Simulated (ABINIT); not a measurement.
# AlP (F-43m): one start, several treatments of the self-energy, part 2 of 2

How much does the gap of AlP (F-43m) depend on the approximation to the self-energy?

ABINIT 10.8.3; PBE and many-body steps on it, plane waves. Known limits of the many-body steps: not at the basis limit; coarse k mesh.

So far. Step 5 (G0W0, Hybertsen-Louie plasmon pole): Against G0W0 in ABINIT (4×4×4 mesh, 174 bands, screening to 228.6 eV, Godby-Needs plasmon pole), the gap moves by +0.122 eV. Step 6 (G0W0, von der Linden-Horsch plasmon pole): Against G0W0 in ABINIT (4×4×4 mesh, 174 bands, screening to 228.6 eV, Godby-Needs plasmon pole), the gap moves by −0.005 eV.

### 7. G0W0, Engel-Farid plasmon pole

Level of this step: G0W0 on PBE, plane waves, norm-conserving pseudopotentials (ABINIT).

run.abi reads:

```
acell 3*1.0 Angstrom
rprim 
  -0.000000000000 2.736483713000 2.736483713000
  2.736483713000 -0.000000000000 2.736483713000
  2.736483713000 2.736483713000 -0.000000000000
ntypat 2
znucl 13 15
natom 2
typat 1 2
xred 
  0.000000000000 0.000000000000 0.000000000000
  0.750000000000 0.750000000000 0.750000000000
pp_dirpath "pseudos"
pseudos "Al.upf, P.upf"
ecut 18
ngkpt 4 4 4
nshiftk 1
shiftk 0 0 0
kptopt 1
chksymbreak 0
istwfk *1
occopt 1
irdwfk 1
optdriver 4
nband 174
gwcalctyp 0
ecutsigx 18
symsigma 1
nkptgw 2
kptgw 
  0.0000000000 0.0000000000 0.0000000000
  0.5000000000 0.5000000000 0.0000000000
bdgw 
  2 8
  3 6
ecuteps 8.4
irdscr 1
ppmodel 4
indata_prefix "in"
outdata_prefix "out"
tmpdata_prefix "tmp"
```

Command:

```
$ OMP_NUM_THREADS=1 mpirun -n 8 abinit run.abi > log
```

The log of the run:

```text
.Version 10.8.3 of ABINIT. v10.8.2 released Aug 2026.

 Symmetries : space group F-4 3 m (#216); Bravais cF (face-center cubic)
[... echo of the input left out ...]
== DATASET  1 ==================================================================
-   mpi_nproc: 8, omp_nthreads: 1 (-1 if OMP is not activated)

--- !DatasetInfo
iteration_state: {dtset: 1, }
dimensions: {natom: 2, nkpt: 8, mband: 174, nsppol: 1, nspinor: 1, nspden: 1, mpw: 1036, }
cutoff_energies: {ecut:  18.0, pawecutdg:  -1.0, }
[...]
Band     E0 <VxcDFT>   SigX SigC(E0)      Z dSigC/dE  Sig(E)    E-E0       E
[...]
5   5.362  -8.245  -4.458  -3.957   0.800  -0.249  -8.381  -0.136   5.225
        6   6.246  -8.972  -4.931  -4.078   0.796  -0.256  -9.001  -0.029   6.217

== END DATASET(S) ==============================================================
================================================================================

 -outvars: echo values of variables after computation  --------
           etotal      0.0000000000E+00
            nband         174
             nkpt           8
          spgroup         216
 [... the other variables as echoed above ...]

 Calculation completed.
```

Elapsed: 10 s, on 8 MPI ranks of Arm Neoverse N1, shared host; peak memory 1.1 GiB.

This step gave:

| Item | Value |
| --- | --- |
| G0W0 gap on the points computed | 2.503 eV |
| starting gap on the mesh | 1.587 eV |
| k of the valence top | 0, 0, 0 |
| k of the conduction bottom | 0.5, 0.5, 0 |
| least direct G0W0 gap on the computed points | 4.185 eV |

Against G0W0 in ABINIT (4×4×4 mesh, 174 bands, screening to 228.6 eV, Godby-Needs plasmon pole), the gap moves by +0.121 eV.

### 8. One-shot Hartree-Fock

This step: one-shot Hartree-Fock on PBE, plane waves, norm-conserving pseudopotentials.

run.abi, as its differences from that of step 7:

```diff
@@ -24,4 +24,4 @@
 optdriver 4
-nband 174
-gwcalctyp 0
+nband 8
+gwcalctyp 5
 ecutsigx 18
@@ -35,5 +35,4 @@
   3 6
-ecuteps 8.4
-irdscr 1
-ppmodel 4
+ixc_sigma 40
+fftgw 31
 indata_prefix "in"
```

Command:

```
$ OMP_NUM_THREADS=2 mpirun -n 4 abinit run.abi > log
```

The log of the run:

```text
.Version 10.8.3 of ABINIT. v10.8.2 released Aug 2026.

 Symmetries : space group F-4 3 m (#216); Bravais cF (face-center cubic)
[... echo of the input left out ...]
== DATASET  1 ==================================================================
-   mpi_nproc: 4, omp_nthreads: 2 (-1 if OMP is not activated)

--- !DatasetInfo
iteration_state: {dtset: 1, }
dimensions: {natom: 2, nkpt: 8, mband: 8, nsppol: 1, nspinor: 1, nspden: 1, mpw: 1036, }
cutoff_energies: {ecut:  18.0, pawecutdg:  -1.0, }
[...]
Band     E0 <VxcDFT>   SigX SigC(E0)      Z dSigC/dE  Sig(E)    E-E0       E
[...]
5   5.362  -8.245  -4.458   0.000   1.000   0.000  -4.458   3.787   9.149
        6   6.246  -8.972  -4.931   0.000   1.000   0.000  -4.931   4.041  10.288

== END DATASET(S) ==============================================================
================================================================================

 -outvars: echo values of variables after computation  --------
           etotal      0.0000000000E+00
            nband           8
             nkpt           8
          spgroup         216
 [... the other variables as echoed above ...]

 Calculation completed.
```

Run time: 2.9 s. Hardware: 4 MPI ranks; peak memory 0.08 GiB.

This step gave:

```yaml
quasiparticle_gap_on_the_points_computed: 7.645 eV
starting_gap_on_the_mesh: 1.587 eV
k_of_the_valence_top: 0, 0, 0
k_of_the_conduction_bottom: 0.5, 0.5, 0
least_direct_quasiparticle_gap_on_the_computed_points: 10.06 eV
```

Against G0W0 in ABINIT (4×4×4 mesh, 174 bands, screening to 228.6 eV, Godby-Needs plasmon pole), the gap moves by +5.263 eV.

### 9. Screening, 4×4×4 mesh, 174 bands, screening to 228.6 eV

This step: RPA screening on PBE, plane waves, norm-conserving pseudopotentials.

run.abi, as its differences from that of step 8:

```diff
@@ -23,16 +23,13 @@
 irdwfk 1
-optdriver 4
-nband 8
-gwcalctyp 5
-ecutsigx 18
-symsigma 1
-nkptgw 2
-kptgw 
-  0.0000000000 0.0000000000 0.0000000000
-  0.5000000000 0.5000000000 0.0000000000
-bdgw 
-  2 8
-  3 6
-ixc_sigma 40
-fftgw 31
+optdriver 3
+nband 174
+ecuteps 8.4
+inclvkb 2
+awtr 1
+symchi 1
+gwcalctyp 2
+nfreqre 16
+freqremax 40 eV
+nfreqim 8
+spmeth 0
 indata_prefix "in"
```

Command:

```
$ OMP_NUM_THREADS=1 mpirun -n 8 abinit run.abi > log
```

The log of the run:

```text
.Version 10.8.3 of ABINIT. v10.8.2 released Aug 2026.

 Symmetries : space group F-4 3 m (#216); Bravais cF (face-center cubic)
[... echo of the input left out ...]
== DATASET  1 ==================================================================
-   mpi_nproc: 8, omp_nthreads: 1 (-1 if OMP is not activated)

--- !DatasetInfo
iteration_state: {dtset: 1, }
dimensions: {natom: 2, nkpt: 8, mband: 174, nsppol: 1, nspinor: 1, nspden: 1, mpw: 1036, }
cutoff_energies: {ecut:  18.0, pawecutdg:  -1.0, }
electrons: {nelect:   8.00000000E+00, charge:   0.00000000E+00, occopt:   1.00000000E+00, tsmear:   1.00000000E-02, }

 SCREENING: Calculation of the susceptibility and dielectric matrices

 Based on a program developped by R.W. Godby, V. Olevano, G. Onida, and L. Reining.
 Incorporated in ABINIT by V. Olevano, G.-M. Rignanese, and M. Torrent.
.Using double precision arithmetic ; gwpc =  8

[... cell and pseudopotentials left out ...]
--------------------------------------------------------------------------------

 ==== K-mesh for the wavefunctions ====
 Number of points in the irreducible wedge :     8
[... list of points left out ...]
 Together with 24 symmetry operations and time-reversal symmetry
 yields    64 points in the full Brillouin Zone.

 ==== Q-mesh for the screening function ====
 Number of points in the irreducible wedge :     8
[... list of points left out ...]
 Together with 24 symmetry operations and time-reversal symmetry
 yields    64 points in the full Brillouin Zone.

 setmesh: FFT mesh size selected  =    24x   24x   24
          total number of points  =        13824

 vcoul_init : cutoff-mode = AUXILIARY_FUNCTION
 q-points for optical limit:   1
     1)      0.000010    0.000020    0.000030

- screening: taking advantage of time-reversal symmetry
- Maximum band index for partially occupied states nbvw = 4
- Remaining bands to be divided among processors   nbcw = 170
- Number of bands treated by each node ~21

 Number of electrons calculated from density =    8.0000; Expected =    8.0000
 average of density, n =  0.028926
 r_s =    2.0209
 omega_plasma =   16.4058 [eV]

 calculating chi0 at frequencies [eV] :
  1    0.000000E+00    0.000000E+00
  2    2.666667E+00    0.000000E+00
  3    5.333333E+00    0.000000E+00
[...]
23    0.000000E+00    4.178277E+01
 24    0.000000E+00    5.883060E+01

--------------------------------------------------------------------------------
  q-point number  1        q = ( 0.000000, 0.000000, 0.000000) [r.l.u.]
--------------------------------------------------------------------------------
[... chi0 elements left out ...]
  [... further frequencies ...]

 No. of calculated frequencies >  15, stop printing
 For q-point:  0.000010 0.000020 0.000030
  dielectric constant =  10.7344
  dielectric constant without local fields =  12.2238

  Average fulfillment of the sum rule on Im[epsilon] for q-point    1 :     92.48  [%]
[... wings left out ...]
  q-point number  2        q = ( 0.250000, 0.000000, 0.000000) [r.l.u.]
--------------------------------------------------------------------------------
[... chi0 elements left out ...]
  [... further frequencies ...]

 No. of calculated frequencies >  15, stop printing
  Average fulfillment of the sum rule on Im[epsilon] for q-point    2 :     93.74  [%]

 [... 6 further q-points ...]
```

Elapsed: 3 min, on 8 MPI ranks; peak memory 1.2 GiB; 24 min of CPU time.

Numbers from this step:

| Quantity | Value |
| --- | --- |
| ε∞ with local fields, on this mesh, along the program's q direction | 10.73 |
| the same without local fields | 12.22 |
| plasma frequency | 16.41 eV |
| plane waves in the screening matrix | 331 |

### 10. G0W0, contour deformation

This step: G0W0 on PBE, plane waves, norm-conserving pseudopotentials.

run.abi, as its differences from that of step 9:

```diff
@@ -23,13 +23,16 @@
 irdwfk 1
-optdriver 3
+optdriver 4
 nband 174
+gwcalctyp 2
+ecutsigx 18
+symsigma 1
+nkptgw 2
+kptgw 
+  0.0000000000 0.0000000000 0.0000000000
+  0.5000000000 0.5000000000 0.0000000000
+bdgw 
+  2 8
+  3 6
 ecuteps 8.4
-inclvkb 2
-awtr 1
-symchi 1
-gwcalctyp 2
-nfreqre 16
-freqremax 40 eV
-nfreqim 8
-spmeth 0
+irdscr 1
 indata_prefix "in"
```

The log of the run:

```text
.Version 10.8.3 of ABINIT. v10.8.2 released Aug 2026.

 Symmetries : space group F-4 3 m (#216); Bravais cF (face-center cubic)
[... echo of the input left out ...]
== DATASET  1 ==================================================================
-   mpi_nproc: 8, omp_nthreads: 1 (-1 if OMP is not activated)

--- !DatasetInfo
iteration_state: {dtset: 1, }
dimensions: {natom: 2, nkpt: 8, mband: 174, nsppol: 1, nspinor: 1, nspden: 1, mpw: 1036, }
cutoff_energies: {ecut:  18.0, pawecutdg:  -1.0, }
[...]
Band     E0 <VxcDFT>   SigX SigC(E0)      Z dSigC/dE  Sig(E)    E-E0       E
[...]
6   6.246  -8.972  -4.931  -3.848   0.783  -0.278  -8.820   0.152   6.398
        6   0.000   0.000   0.000  -0.000   0.000   0.000  -0.000  -0.000  -0.000

== END DATASET(S) ==============================================================
================================================================================

 -outvars: echo values of variables after computation  --------
           etotal      0.0000000000E+00
            nband         174
             nkpt           8
          spgroup         216
 [... the other variables as echoed above ...]

 Calculation completed.
```

The job ended after 15 s (8 MPI ranks; peak memory 1.7 GiB; 2 min of CPU time).

Numbers from this step:

```yaml
g0w0_gap_on_the_points_computed: 2.420 eV
starting_gap_on_the_mesh: 1.587 eV
k_of_the_valence_top: 0, 0, 0
k_of_the_conduction_bottom: 0.5, 0.5, 0
least_direct_g0w0_gap_on_the_computed_points: 4.157 eV
```

Against G0W0 in ABINIT (4×4×4 mesh, 174 bands, screening to 228.6 eV, Godby-Needs plasmon pole), the gap moves by +0.038 eV.

### 11. Screening, 4×4×4 mesh, 174 bands, screening to 228.6 eV

This step: RPA screening on PBE, plane waves, norm-conserving pseudopotentials.

run.abi, as its differences from that of step 10:

```diff
@@ -23,16 +23,11 @@
 irdwfk 1
-optdriver 4
+optdriver 3
 nband 174
-gwcalctyp 2
-ecutsigx 18
-symsigma 1
-nkptgw 2
-kptgw 
-  0.0000000000 0.0000000000 0.0000000000
-  0.5000000000 0.5000000000 0.0000000000
-bdgw 
-  2 8
-  3 6
 ecuteps 8.4
-irdscr 1
+inclvkb 2
+awtr 1
+symchi 1
+gwcalctyp 1
+nfreqre 0
+nfreqim 16
 indata_prefix "in"
```

The log of the run:

```text
.Version 10.8.3 of ABINIT. v10.8.2 released Aug 2026.

 Symmetries : space group F-4 3 m (#216); Bravais cF (face-center cubic)
[... echo of the input left out ...]
== DATASET  1 ==================================================================
-   mpi_nproc: 8, omp_nthreads: 1 (-1 if OMP is not activated)

--- !DatasetInfo
iteration_state: {dtset: 1, }
dimensions: {natom: 2, nkpt: 8, mband: 174, nsppol: 1, nspinor: 1, nspden: 1, mpw: 1036, }
cutoff_energies: {ecut:  18.0, pawecutdg:  -1.0, }
[...]
No. of calculated frequencies >  15, stop printing
 For q-point:  0.000010 0.000020 0.000030
  dielectric constant =  10.7344
  dielectric constant without local fields =  12.2238

  Average fulfillment of the sum rule on Im[epsilon] for q-point    1 :     92.48  [%]
[... wings left out ...]
  q-point number  2        q = ( 0.250000, 0.000000, 0.000000) [r.l.u.]
--------------------------------------------------------------------------------
[... chi0 elements left out ...]
  [... further frequencies ...]

 No. of calculated frequencies >  15, stop printing
  Average fulfillment of the sum rule on Im[epsilon] for q-point    2 :     93.74  [%]

 [... 6 further q-points ...]
```

Wall time 94 s (8 MPI ranks); peak memory 1.1 GiB.

Numbers from this step:

```yaml
eps_infinity_with_local_fields_on_this_mesh_along_the_program_s_q_direction: 10.73
the_same_without_local_fields: 12.22
plasma_frequency: 16.41 eV
plane_waves_in_the_screening_matrix: 331
```

### 12. G0W0, analytic continuation

This step: G0W0 on PBE, plane waves, norm-conserving pseudopotentials.

run.abi, as its differences from that of step 11:

```diff
@@ -23,11 +23,18 @@
 irdwfk 1
-optdriver 3
+optdriver 4
 nband 174
+gwcalctyp 1
+ecutsigx 18
+symsigma 1
+nkptgw 2
+kptgw 
+  0.0000000000 0.0000000000 0.0000000000
+  0.5000000000 0.5000000000 0.0000000000
+bdgw 
+  2 8
+  3 6
 ecuteps 8.4
-inclvkb 2
-awtr 1
-symchi 1
-gwcalctyp 1
-nfreqre 0
-nfreqim 16
+irdscr 1
+nomegasi 12
+omegasimax 25 eV
 indata_prefix "in"
```

The log of the run:

```text
.Version 10.8.3 of ABINIT. v10.8.2 released Aug 2026.

 Symmetries : space group F-4 3 m (#216); Bravais cF (face-center cubic)
[... echo of the input left out ...]
== DATASET  1 ==================================================================
-   mpi_nproc: 8, omp_nthreads: 1 (-1 if OMP is not activated)

--- !DatasetInfo
iteration_state: {dtset: 1, }
dimensions: {natom: 2, nkpt: 8, mband: 174, nsppol: 1, nspinor: 1, nspden: 1, mpw: 1036, }
cutoff_energies: {ecut:  18.0, pawecutdg:  -1.0, }
[...]
Band     E0 <VxcDFT>   SigX SigC(E0)      Z dSigC/dE  Sig(E)    E-E0       E
[...]
6   1.678  -8.972  -4.931  -3.937   0.752  -0.328  -8.895   0.077   1.755
        6   0.000   0.000   0.000   0.055   0.026   0.046   0.044   0.044   0.044

== END DATASET(S) ==============================================================
================================================================================

 -outvars: echo values of variables after computation  --------
           etotal      0.0000000000E+00
            nband         174
             nkpt           8
          spgroup         216
 [... the other variables as echoed above ...]

 Calculation completed.
```

It took 18 s on 8 MPI ranks; peak memory 1.5 GiB; 2.4 min of CPU time.

Numbers from this step:

```
G0W0 gap on the points computed              : 2.342 eV
starting gap on the mesh                     : 1.587 eV
k of the valence top                         : 0, 0, 0
k of the conduction bottom                   : 0.5, 0.5, 0
least direct G0W0 gap on the computed points : 4.073 eV
```

Against G0W0 in ABINIT (4×4×4 mesh, 174 bands, screening to 228.6 eV, Godby-Needs plasmon pole), the gap moves by −0.040 eV.

### 13. Side by side

Times are wall times on the hardware named with each run, good to a factor of about two. A run's time includes the screening step that it read.

| run | mesh | bands | screening cutoff (eV) | DFT gap (eV) | gap on the mesh (eV) | direct (eV) | ε∞ used | time |
| --- | --- | --- | --- | --- | --- | --- | --- | --- |
| G0W0, Godby-Needs plasmon pole | 4×4×4 | 174 | 228.6 | 1.587 | 2.382 | 4.122 | 10.73 | 42 s |
| G0W0, Hybertsen-Louie plasmon pole | 4×4×4 | 174 | 228.6 | 1.587 | 2.504 | 4.205 | 10.73 | 41 s |
| G0W0, von der Linden-Horsch plasmon pole | 4×4×4 | 174 | 228.6 | 1.587 | 2.377 | 4.153 | 10.73 | 29 s |
| G0W0, Engel-Farid plasmon pole | 4×4×4 | 174 | 228.6 | 1.587 | 2.503 | 4.185 | 10.73 | 29 s |
| one-shot Hartree-Fock | 4×4×4 | - | - | 1.587 | 7.645 | 10.060 | - | 2.9 s |
| G0W0, contour deformation | 4×4×4 | 174 | 228.6 | 1.587 | 2.420 | 4.157 | 10.73 | 3.2 min |
| G0W0, analytic continuation | 4×4×4 | 174 | 228.6 | 1.587 | 2.342 | 4.073 | 10.73 | 1.9 min |

### 14. Summary of results

```yaml
g0w0_godby_needs_plasmon_pole: 2.382 eV
g0w0_hybertsen_louie_plasmon_pole: 2.504 eV
g0w0_von_der_linden_horsch_plasmon_pole: 2.377 eV
g0w0_engel_farid_plasmon_pole: 2.503 eV
one_shot_hartree_fock: 7.645 eV
g0w0_contour_deformation: 2.420 eV
g0w0_analytic_continuation: 2.342 eV
known_limits: not at the basis limit; coarse k mesh
```

**Reading.** G0W0, Hybertsen-Louie plasmon pole: +0.122 eV against G0W0, Godby-Needs plasmon pole. G0W0, von der Linden-Horsch plasmon pole: −0.005 eV against G0W0, Godby-Needs plasmon pole. G0W0, Engel-Farid plasmon pole: +0.121 eV against G0W0, Godby-Needs plasmon pole. One-shot Hartree-Fock: +5.263 eV against G0W0, Godby-Needs plasmon pole. G0W0, contour deformation: +0.038 eV against G0W0, Godby-Needs plasmon pole. G0W0, analytic continuation: −0.040 eV against G0W0, Godby-Needs plasmon pole. Bare exchange alone opens the gap to 7.64 eV; against G0W0, correlation takes back 5.26 eV. Bands and cutoff are finite, so the gap is not at the basis limit. The miss can reach some tenths of an eV and take either sign; the mesh is an error of its own. In the G0W0 runs levels were corrected at 2 k points alone, so a gap called «on the mesh» is the least over those, and an edge elsewhere would be missed. The 4×4×4 mesh is coarse for this cell, which bears on the long-range parts of exchange and screening.

[Paths, hosts, dates, memory and timing lines, banners, echoed tables and standing remarks are left out of the program output.]

[Logs are printed without paths, hosts, clocks, repeated set-up lines and the standing remarks that a program may print on its own settings, such as how far it seeks lower states.]

[Runs of the session that timed out or met a known fault of the program may be left out.]

[Hosts, paths, dates, database ids (printed as entryN), source tags and the programs' standing remarks are cut or masked in the printed files.]

[G0W0 gaps are taken among the corrected bands and points alone; a level outside them can change the order at an edge.]

[Where the unnamed code stands beside ABINIT at settings called matched, ABINIT's density can come from a denser mesh and the files from another edition; pairs whose starting gaps differed by over 0.03 eV were left out, so agreement reads better than it is.]
